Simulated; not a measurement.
# Mg_Si (site 1) (−2) in a 80-atom cell of CaMg3Si4O12 (C2)

Wanted: the geometry of Mg_Si (site 1) at charge −2 in CaMg3Si4O12 (C2), and the states that it brings. We take a cell of 80 host atoms with 1 Si taken out and 1 Mg put in.

Main program and level: unnamed code; plane-wave PAW DFT, PBEsol; relaxation and single points of a defect supercell at fixed charge in a uniform background.

**1. Set-up**

The cell holds 80 atoms: 4 Ca, 13 Mg, 15 Si and 48 O. Cell: a = 10.321 Å, b = 9.607 Å, c = 13.176 Å, α = 51.0°, β = 61.9°, γ = 82.7°. It derives from CaMg3Si4O12 (space group C2). Nearest the centre at fractional (0.603, 0.408, 0.302): Mg27 at 0.00 Å, O59 at 1.60 Å, O43 at 1.62 Å, O75 at 1.66 Å, O71 at 1.68 Å, Ca1 at 3.01 Å, Si23 at 3.08 Å, Si22 at 3.12 Å. The cell carries charge −2.

Screening for the image-charge correction: ε∞ = principal values (2.94, 2.96, 3.04), ε0 = principal values (7.02, 8.02, 8.51), from a response run on this crystal (DFPT, PBEsol) at that run's own cell.

The cell's shortest repeat is 9.6 Å.

**2. Relaxation, PBEsol**

Each atom starts 0.05 Å or so off its site in a random direction. Forces are taken at one point at (¼, ¼, ¼). The cell holds 2 electrons more than the neutral one, with a uniform background that keeps it neutral on the whole.

qm2.relax/input.yaml reads:

```yaml
crystal:
  lattice:
    - [-1.56522574, 8.88673613, 5.01060885]
    - [8.16220748, 0.0, 5.06687067]
    - [9.72743322, 8.88673613, 0.05626182]
  atoms:
    - { symbol: Ca, position: [0.40057932, 0.09942068, 0.40057932] }
    - { symbol: Ca, position: [0.40057932, 0.09942068, 0.90057932] }
    - { symbol: Ca, position: [0.90057932, 0.59942068, 0.40057932] }
    - { symbol: Ca, position: [0.90057932, 0.59942068, 0.90057932] }
    - { symbol: Mg, position: [0.20434025, 0.29565975, 0.20434025] }
    - { symbol: Mg, position: [0.20434025, 0.29565975, 0.70434025] }
    - { symbol: Mg, position: [0.70434025, 0.79565975, 0.20434025] }
    - { symbol: Mg, position: [0.70434025, 0.79565975, 0.70434025] }
    - { symbol: Mg, position: [0.04814516, 0.95185484, 0.04814516] }
    - { symbol: Mg, position: [0.04814516, 0.95185484, 0.54814516] }
    - { symbol: Mg, position: [0.54814516, 0.45185484, 0.04814516] }
    - { symbol: Mg, position: [0.54814516, 0.45185484, 0.54814516] }
    - { symbol: Mg, position: [0.37229638, 0.62770362, 0.37229638] }
    - { symbol: Mg, position: [0.37229638, 0.62770362, 0.87229638] }
    - { symbol: Mg, position: [0.87229638, 0.12770362, 0.37229638] }
    - { symbol: Mg, position: [0.87229638, 0.12770362, 0.87229638] }
    - { symbol: Si, position: [0.14703778, 0.34875196, 0.44414835] }
    - { symbol: Si, position: [0.14703778, 0.34875196, 0.94414835] }
    - { symbol: Si, position: [0.64703778, 0.84875196, 0.44414835] }
    - { symbol: Si, position: [0.64703778, 0.84875196, 0.94414835] }
    - { symbol: Si, position: [0.44414835, 0.06006191, 0.14703778] }
    - { symbol: Si, position: [0.44414835, 0.06006191, 0.64703778] }
    - { symbol: Si, position: [0.94414835, 0.56006191, 0.14703778] }
    - { symbol: Si, position: [0.94414835, 0.56006191, 0.64703778] }
    - { symbol: Si, position: [0.10340743, 0.90791398, 0.30247224] }
    - { symbol: Si, position: [0.10340743, 0.90791398, 0.80247224] }
    - { symbol: Si, position: [0.60340743, 0.40791398, 0.30247224] }
    - { symbol: Si, position: [0.60340743, 0.40791398, 0.80247224] }
    - { symbol: Si, position: [0.30247224, 0.68620635, 0.10340743] }
    - { symbol: Si, position: [0.30247224, 0.68620635, 0.60340743] }
    - { symbol: Si, position: [0.80247224, 0.18620635, 0.10340743] }
    - { symbol: Si, position: [0.80247224, 0.18620635, 0.60340743] }
    - { symbol: O, position: [0.18391684, 0.2127018, 0.4063647] }
    - { symbol: O, position: [0.18391684, 0.2127018, 0.9063647] }
    - { symbol: O, position: [0.68391684, 0.7127018, 0.4063647] }
    - { symbol: O, position: [0.68391684, 0.7127018, 0.9063647] }
    - { symbol: O, position: [0.4063647, 0.19701666, 0.18391684] }
    - { symbol: O, position: [0.4063647, 0.19701666, 0.68391684] }
    - { symbol: O, position: [0.9063647, 0.69701666, 0.18391684] }
    - { symbol: O, position: [0.9063647, 0.69701666, 0.68391684] }
    - { symbol: O, position: [0.06554872, 0.04019463, 0.3446763] }
    - { symbol: O, position: [0.06554872, 0.04019463, 0.8446763] }
    - { symbol: O, position: [0.56554872, 0.54019463, 0.3446763] }
    - { symbol: O, position: [0.56554872, 0.54019463, 0.8446763] }
    - { symbol: O, position: [0.3446763, 0.54958035, 0.06554872] }
    - { symbol: O, position: [0.3446763, 0.54958035, 0.56554872] }
    - { symbol: O, position: [0.8446763, 0.04958035, 0.06554872] }
    - { symbol: O, position: [0.8446763, 0.04958035, 0.56554872] }
    - { symbol: O, position: [0.23958827, 0.37304052, 0.00408905] }
    - { symbol: O, position: [0.23958827, 0.37304052, 0.50408905] }
    - { symbol: O, position: [0.73958827, 0.87304052, 0.00408905] }
    - { symbol: O, position: [0.73958827, 0.87304052, 0.50408905] }
    - { symbol: O, position: [0.00408905, 0.38328216, 0.23958827] }
    - { symbol: O, position: [0.00408905, 0.38328216, 0.73958827] }
    - { symbol: O, position: [0.50408905, 0.88328216, 0.23958827] }
    - { symbol: O, position: [0.50408905, 0.88328216, 0.73958827] }
    - { symbol: O, position: [0.01344268, 0.90595329, 0.23249688] }
    - { symbol: O, position: [0.01344268, 0.90595329, 0.73249688] }
    - { symbol: O, position: [0.51344268, 0.40595329, 0.23249688] }
    - { symbol: O, position: [0.51344268, 0.40595329, 0.73249688] }
    - { symbol: O, position: [0.23249688, 0.84810715, 0.01344268] }
    - { symbol: O, position: [0.23249688, 0.84810715, 0.51344268] }
    - { symbol: O, position: [0.73249688, 0.34810715, 0.01344268] }
    - { symbol: O, position: [0.73249688, 0.34810715, 0.51344268] }
    - { symbol: O, position: [0.45978569, 0.79368823, 0.05974129] }
    - { symbol: O, position: [0.45978569, 0.79368823, 0.55974129] }
    - { symbol: O, position: [0.95978569, 0.29368823, 0.05974129] }
    - { symbol: O, position: [0.95978569, 0.29368823, 0.55974129] }
    - { symbol: O, position: [0.05974129, 0.68678478, 0.45978569] }
    - { symbol: O, position: [0.05974129, 0.68678478, 0.95978569] }
    - { symbol: O, position: [0.55974129, 0.18678478, 0.45978569] }
    - { symbol: O, position: [0.55974129, 0.18678478, 0.95978569] }
    - { symbol: O, position: [0.28693546, 0.96796815, 0.1809872] }
    - { symbol: O, position: [0.28693546, 0.96796815, 0.6809872] }
    - { symbol: O, position: [0.78693546, 0.46796815, 0.1809872] }
    - { symbol: O, position: [0.78693546, 0.46796815, 0.6809872] }
    - { symbol: O, position: [0.1809872, 0.56410919, 0.28693546] }
    - { symbol: O, position: [0.1809872, 0.56410919, 0.78693546] }
    - { symbol: O, position: [0.6809872, 0.06410919, 0.28693546] }
    - { symbol: O, position: [0.6809872, 0.06410919, 0.78693546] }
  supercell: [1, 1, 1]
  defects: [{ substitution: { at: 26, symbol: Mg } }]
total_charge: -2
basis:
  ecutwfc: 420
  xc_grid: 2
hamiltonian:
  xc: pbesol
kpoints:
  mp_grid: { grid: [1, 1, 1], shift: [0.25, 0.25, 0.25] }
scf:
  occupations: { method: fixed }
  max_iter: 100
output:
  forces: true
  charged_corrections:
    epsilon: [[2.95, 0.0, 0.03], [0.0, 2.96, 0.0], [0.03, 0.0, 3.03]]
    static_epsilon: [[8.32, 0.0, -0.49], [0.0, 8.02, 0.0], [-0.49, 0.0, 7.21]]
relax:
  f_tol: 0.02
  max_steps: 80
  random_displacement: { amplitude: 0.05, seed: 2408 }
checkpoint:
  write: "../qm2.relax.run"
  compress: false
  write_wavefunctions: true
  write_every: 100000
```

Launch:

```console
dft run input.yaml --threads 4 --pin off --max-ram 7536MiB --backend cpu --events-out ev --progress --plain --runs-dir out
```

Numbers of over 12 decimals in the logs are rounded to 6 here.

What it wrote:

```text
[... repeated set-up lines and file paths are left out, and long positions are rounded to six places ...]
Engine: dft, aarch64-unknown-linux-gnu
Pseudopotentials: kind: paw
Pseudopotential: Ca, paw, valence charge 10, recommended cutoff 420 eV (normal), Ca.paw
Pseudopotential: Mg, paw, valence charge 10, recommended cutoff 420 eV (normal), Mg.paw
Pseudopotential: Si, paw, valence charge 4, recommended cutoff 420 eV (normal), Si.paw
Pseudopotential: O, paw, valence charge 6, recommended cutoff 420 eV (normal), O.paw
Functional definition: PBEsol
  exchange = pbesol_x
  correlation = pbesol_c
Crystal: 80 atoms, lattice volume = 867.851 Å³
Basis set: ecut = 420 eV, 16945 PW (Γ), exchange–correlation on 144×144×180 points (8 copies of the dense FFT grid, shifted against one another)
Bands: 340, of which v1, the nominal top of the filled ones, is band 260 counted from 1 (259 counted from 0)
Symmetry: 1 space group operations
k-points: 1
Non-local potential: Ca, projectors of the file, l = 0: 3, l = 1: 2, l = 2: 2
Non-local potential: Mg, projectors of the file, l = 0: 3, l = 1: 2, l = 2: 1
Non-local potential: Si, projectors of the file, l = 0: 2, l = 1: 2, l = 2: 2
Non-local potential: O, projectors of the file, l = 0: 2, l = 1: 2, l = 2: 1
PAW form: soft (Blöchl's): semilocal exchange-correlation on the pseudo side does not see the compensation charge
PAW frozen core: Ca, regenerated for the run's functional, and the local potential with it (the file was generated under x = pbe(κ = 0.804, μ = 0.219515), c = pbe(β = 0.066725))
PAW frozen core: Mg, regenerated for the run's functional, and the local potential with it (the file was generated under x = pbe(κ = 0.804, μ = 0.219515), c = pbe(β = 0.066725))
PAW frozen core: Si, regenerated for the run's functional, and the local potential with it (the file was generated under x = pbe(κ = 0.804, μ = 0.219515), c = pbe(β = 0.066725))
PAW frozen core: O, regenerated for the run's functional, and the local potential with it (the file was generated under x = pbe(κ = 0.804, μ = 0.219515), c = pbe(β = 0.066725))
PAW one-centre angular grid: Ca, 110 points (default); XC on 64 Gauss nodes
PAW one-centre angular grid: Mg, 110 points (default); XC on 64 Gauss nodes
PAW one-centre angular grid: Si, 110 points (default); XC on 64 Gauss nodes
PAW one-centre angular grid: O, 110 points (default); XC on 64 Gauss nodes
Initial density: superposition of atomic densities (neutral atoms scaled as one to the charged cell's electrons: chi_scale 0, normalization atom), corrected by the library's trained network
Initial wavefunctions: pseudopotential atomic-orbital guess
Functional: x = pbesol(κ = 0.804, μ = 0.123457), c = pbesol(β = 0.046)
SCF iter   1: F=—  HF=-68360.538785 eV  |F-HF|=—  |Δ(HF+E_count)|=         —  Δρ=2.19e-2  dr2=3.86e0  ethr=1.77e-3  ⟨swp⟩=5.0  Hψ=1046  notcnv=0  defer=78
preconditioner: auto → Resta (q_TF=auto, 2.505 Å⁻¹)  ε∞=3.5  [insulator: Δε(μ)=3.268 eV  Ē_g=16.217 eV  n_scr=226 (ndim 8)  ℏωp=25.5 eV  f_vac=0.007  ε∞_Penn≈3.5]
SCF iter   2: F=—  HF=-68359.379657 eV  |F-HF|=—  |Δ(HF+E_count)|=    1.16e0  Δρ=5.94e-3  dr2=3.03e-1  ethr=7.43e-4  ⟨swp⟩=2.0  Hψ=495  notcnv=0  defer=78
SCF iter   3: F=—  HF=-68359.302502 eV  |F-HF|=—  |Δ(HF+E_count)|=   7.72e-2  Δρ=2.53e-3  dr2=1.07e-1  ethr=5.83e-5  ⟨swp⟩=2.0  Hψ=495  notcnv=0  defer=78
SCF iter   4: F=—  HF=-68359.273552 eV  |F-HF|=—  |Δ(HF+E_count)|=   2.89e-2  Δρ=1.92e-3  dr2=2.65e-2  ethr=2.06e-5  ⟨swp⟩=3.0  Hψ=485  notcnv=0  defer=78
SCF iter   5: F=—  HF=-68359.267997 eV  |F-HF|=—  |Δ(HF+E_count)|=   5.56e-3  Δρ=4.49e-4  dr2=1.37e-3  ethr=5.09e-6  ⟨swp⟩=3.0  Hψ=498  notcnv=0  defer=78
SCF iter   6: F=—  HF=-68359.268354 eV  |F-HF|=—  |Δ(HF+E_count)|=   3.57e-4  Δρ=1.99e-4  dr2=2.83e-4  ethr=2.63e-7  ⟨swp⟩=3.0  Hψ=414  notcnv=0  defer=78
SCF iter   7: F=—  HF=-68359.268346 eV  |F-HF|=—  |Δ(HF+E_count)|=   8.23e-6  Δρ=6.06e-5  dr2=2.67e-5  ethr=5.44e-8  ⟨swp⟩=2.0  Hψ=468  notcnv=0  defer=78
SCF iter   8: F=-68359.268354 eV  HF=-68359.268354 eV  |F-HF|=4.06e-7  |Δ(HF+E_count)|=   7.94e-6  Δρ=1.54e-5  dr2=1.90e-6  ethr=1.92e-9  ⟨swp⟩=4.0  Hψ=1071  notcnv=0
SCF 1 converged in 8 iterations: F = -68359.268354 eV  dr2 = 1.90e-6
  greatest PAW one-centre occupation: 1.003 electrons in one spin orbital (limit 2), on the Mg atom at site 26 (counted from 0), in its partial waves of l = 1
relax step   1: F+E_penalty+E_count = -68359.26835439 eV  Δ(F+E_penalty+E_count) = +0.000e0 eV  max|allowed force component| = 1.006e1 eV/Å  Δτ_max = 0.0000 Å  (8 SCF iters, dr2 threshold 1.00e-5 eV, accepted)
[... the SCF cycles and remarks between the steps are left out from here to the last step ...]
relax step   2: F+E_penalty+E_count = -68364.21025712 eV  Δ(F+E_penalty+E_count) = -4.942e0 eV  max|allowed force component| = 5.242e0 eV/Å  Δτ_max = 0.1857 Å  (7 SCF iters, dr2 threshold 1.00e-4 eV, accepted)
relax step   3: F+E_penalty+E_count = -68366.35718860 eV  Δ(F+E_penalty+E_count) = -2.147e0 eV  max|allowed force component| = 1.008e0 eV/Å  Δτ_max = 0.2000 Å  (7 SCF iters, dr2 threshold 1.00e-4 eV, accepted)
relax step   4: F+E_penalty+E_count = -68366.65290198 eV  Δ(F+E_penalty+E_count) = -2.957e-1 eV  max|allowed force component| = 6.138e-1 eV/Å  Δτ_max = 0.2000 Å  (7 SCF iters, dr2 threshold 6.35e-5 eV, accepted)
relax step   5: F+E_penalty+E_count = -68366.74218305 eV  Δ(F+E_penalty+E_count) = -8.928e-2 eV  max|allowed force component| = 2.709e-1 eV/Å  Δτ_max = 0.2000 Å  (7 SCF iters, dr2 threshold 2.35e-5 eV, accepted)
relax step   6: F+E_penalty+E_count = -68366.77451714 eV  Δ(F+E_penalty+E_count) = -3.233e-2 eV  max|allowed force component| = 3.772e-2 eV/Å  Δτ_max = 0.0532 Å  (5 SCF iters, dr2 threshold 1.43e-5 eV, accepted)
SCF iter   1: F=—  HF=-68366.777686 eV  |F-HF|=—  |Δ(HF+E_count)|=         —  Δρ=9.72e-4  dr2=5.03e-3  ethr=8.10e-6  ⟨swp⟩=5.0  Hψ=626  notcnv=0  defer=78
SCF iter   2: F=—  HF=-68366.776783 eV  |F-HF|=—  |Δ(HF+E_count)|=   9.04e-4  Δρ=5.13e-4  dr2=1.39e-3  ethr=9.66e-7  ⟨swp⟩=1.0  Hψ=348  notcnv=0  defer=78
SCF iter   3: F=—  HF=-68366.776527 eV  |F-HF|=—  |Δ(HF+E_count)|=   2.55e-4  Δρ=1.75e-4  dr2=2.04e-4  ethr=2.68e-7  ⟨swp⟩=2.0  Hψ=513  notcnv=0  defer=77
SCF iter   4: F=—  HF=-68366.776483 eV  |F-HF|=—  |Δ(HF+E_count)|=   4.42e-5  Δρ=4.05e-5  dr2=1.01e-5  ethr=3.92e-8  ⟨swp⟩=2.0  Hψ=470  notcnv=0  defer=75
SCF iter   5: F=—  HF=-68366.776594 eV  |F-HF|=—  |Δ(HF+E_count)|=   1.11e-4  Δρ=1.54e-5  dr2=1.60e-6  ethr=1.94e-9  ⟨swp⟩=2.0  Hψ=411  notcnv=0  defer=74
SCF iter   6: F=—  HF=-68366.776595 eV  |F-HF|=—  |Δ(HF+E_count)|=   4.29e-7  Δρ=8.81e-6  dr2=5.37e-7  ethr=3.08e-10  ⟨swp⟩=3.0  Hψ=473  notcnv=0  defer=74
SCF iter   7: F=-68366.776595 eV  HF=-68366.776595 eV  |F-HF|=9.18e-9  |Δ(HF+E_count)|=   4.76e-8  Δρ=1.97e-6  dr2=2.61e-8  ethr=1.92e-11  ⟨swp⟩=3.0  Hψ=1219  notcnv=0
SCF 7 converged in 7 iterations: F = -68366.776595 eV  dr2 = 2.61e-8
relax step   7: F+E_penalty+E_count = -68366.77659471 eV  Δ(F+E_penalty+E_count) = -2.078e-3 eV  max|allowed force component| = 1.264e-2 eV/Å  Δτ_max = 0.0156 Å  (7 SCF iters, accepted)
NSCF: frozen V_eff on 1 k-points
the band table was solved once a step of the walk had ended and its energy, with any forces and stress, was formed, with the checks that follow a solve (1559 applications of the Hamiltonian). They found nothing against the state; [...]
SCF converged after 7 iterations
Free energy (F): -68366.776595 eV
Harris-Foulkes:  -68366.776595 eV  (|F-HF|=9.18e-9)
Internal energy: -68366.776595 eV  (E = F + TS)
E sigma→0 (E₀):  -68366.776595 eV
Fermi energy:    6.907284 eV
--- Per-component energies (eV) ---
  E_band       = -5087.670695
  E_kinetic    = 11358.640800
  E_local      = -41406.245247  (includes V_loc(G=0)·N_el)
  E_nonlocal   = 4193.308433
  E_hartree    = 14808.036152
  E_xc         = -5314.908401
  E_vxc        = -6463.182540  (∫ρ·V_xc dr)
  E_paw        = -21829.347480  (= ΣΔE_a)
  E_vpaw       = -2386.385332  (= ΣTr[D̂ρ^β])
  E_aug_tail   = 0.121205  (compensation charges beyond the density's cutoff)
  E_ewald      = -30179.789673
  E_core_change = 3.407616  (= ΣΔE_core)
  E_smearing   = -0.000000  (= −TS)
  E_closure    = -0.000000  (closes the sum)
  E_deformation_potential = -30.954484  (in the stress; not in F)
  Σ components = -68366.776595   (vs F -68366.776595, Δ=0.00e0)
--- Forces (eV/Å), atoms counted from 1 ---
  atom   1  Ca    -0.00096697    -0.00298392    -0.00178080
  atom   2  Ca     0.00619625    -0.00594264    -0.00484173
  [... 4 atoms left out ...]
  atom   7  Mg    -0.00125352    -0.00495067     0.00230437
  [... 5 atoms left out ...]
  atom  13  Mg    -0.00402771     0.00057048    -0.00026262
  [... 8 atoms left out ...]
  atom  22  Si    -0.00785885    -0.00331110    -0.00791396
  atom  23  Si    -0.00228676    -0.00190658    -0.00374380
  [... 3 atoms left out ...]
  atom  27  Mg    -0.00196704    -0.00330672     0.00226207
  [... 15 atoms left out ...]
  atom  43  O      0.00331949     0.00127695    -0.00066321
  [... 15 atoms left out ...]
  atom  59  O     -0.00152548    -0.00244841     0.00654504
  [... 11 atoms left out ...]
  atom  71  O     -0.00200653     0.00516030    -0.00302590
  [... 3 atoms left out ...]
  atom  75  O      0.00428394     0.00391262     0.00464264
  [... 5 atoms left out ...]
  max |Σ_I F_I| component: 1.29e-4 eV/Å
--- Charged-cell corrections in eV (Makov–Payne, q = -2.000 e, ε = [[8.320, 0.000, -0.490], [0.000, 8.020, 0.000], [-0.490, 0.000, 7.210]]) ---
  F (periodic)     = -68366.776595  (uncorrected; the corrections below are reported, never added to it)
  E_corr1          = +1.109606  (monopole, q²α_M/2ε̄L, of the cell on which ε is isotropic)
  F Makov-Payne    = -68365.666989  (F + E_corr1; no measured alignment; for a localised charge, not one spread in a band: unchecked)
  no potential alignment in this run, which stands beside a crystal: run the host's input off dft write-host-input, and read the two finished runs by dft place-levels (neither reads a slab, a wire or a sheet, whose cell leaves a vacuum)
--- Band table (eV) ---
  k-point 0: bands = ["-67.1827", "-67.0026", "-66.9296", "-66.5199", [... 332 left out ...] "16.9034", "16.9251", "16.9721", "17.0615"]
--- Relaxed structure (7 steps of the walk, 7 accepted, 0 SCFs on fresh bases) ---
  F+E_penalty+E_count = -68366.77659471 eV   max|allowed force component| = 1.264e-2 eV/Å
  atoms:
    - { symbol: Ca, position: [0.399529, 0.108880, 0.396851] }
    - { symbol: Ca, position: [0.408535, 0.101211, 0.888516] }
    [... 4 atoms left out ...]
    - { symbol: Mg, position: [0.708890, 0.797776, 0.199756] }
    [... 5 atoms left out ...]
    - { symbol: Mg, position: [0.387531, 0.629542, 0.364495] }
    [... 8 atoms left out ...]
    - { symbol: Si, position: [0.461975, 0.061671, 0.635812] }
    - { symbol: Si, position: [0.961069, 0.571883, 0.127261] }
    [... 3 atoms left out ...]
    - { symbol: Mg, position: [0.619802, 0.417449, 0.286517] }
    [... 15 atoms left out ...]
    - { symbol: O, position: [0.572719, 0.558139, 0.345369] }
    [... 15 atoms left out ...]
    - { symbol: O, position: [0.486260, 0.398749, 0.236048] }
    [... 11 atoms left out ...]
    - { symbol: O, position: [0.597699, 0.162328, 0.463229] }
    [... 3 atoms left out ...]
    - { symbol: O, position: [0.825258, 0.515938, 0.122248] }
    [... 5 atoms left out ...]
```

Elapsed: 88 s, on 4 threads of Arm Neoverse V2, shared host; peak memory 2 GiB.

Relaxation path:

```csv
step,energy less that of the first step (eV),largest force component (eV/Å)
1,0.0000,10.0627
2,-4.9419,5.2420
3,-7.0888,1.0076
4,-7.3845,0.6138
5,-7.4738,0.2709
6,-7.5062,0.0377
7,-7.5082,0.0126
```

The atoms that moved most (Å, from the sites as typed, ahead of the random displacement, the mean shift of all atoms taken out):

```csv
atom,dx,dy,dz,length
O75,-0.236,-0.177,0.432,0.523
O70,-0.120,0.332,0.329,0.483
O71,-0.222,0.372,0.066,0.438
Mg15,0.263,-0.153,-0.153,0.340
O59,0.022,-0.206,-0.173,0.270
O72,0.076,-0.169,-0.165,0.248
O76,0.066,0.134,-0.196,0.246
O69,0.080,-0.166,-0.159,0.243
```

The largest force component ends at 0.0126 eV/Å, within the tolerance of 0.02 eV/Å. The energy fell by 7.51 eV, counted from the randomly displaced start.

Neighbours of Mg27 at the end:

```csv
atom,distance (Å)
O59,1.858
O43,1.861
O75,1.920
O71,1.984
Ca1,3.041
Si23,3.076
Mg13,3.167
Si22,3.173
Mg7,3.179
```

(Continued in part 2 of 2.)

[Logs are printed without paths, hosts, clocks, repeated set-up lines and the standing remarks that a program may print on its own settings, such as how far it seeks lower states.]

[Hosts, paths, dates, database ids (printed as entryN), source tags and the programs' standing remarks are cut or masked in the printed files.]

[A defect's name tells the site on which it was built; relaxed atoms can leave that site.]

[For some hosts the program warned that the k-mesh of the response run may be too coarse for force constants and the static dielectric constant; such warnings are not shown here.]
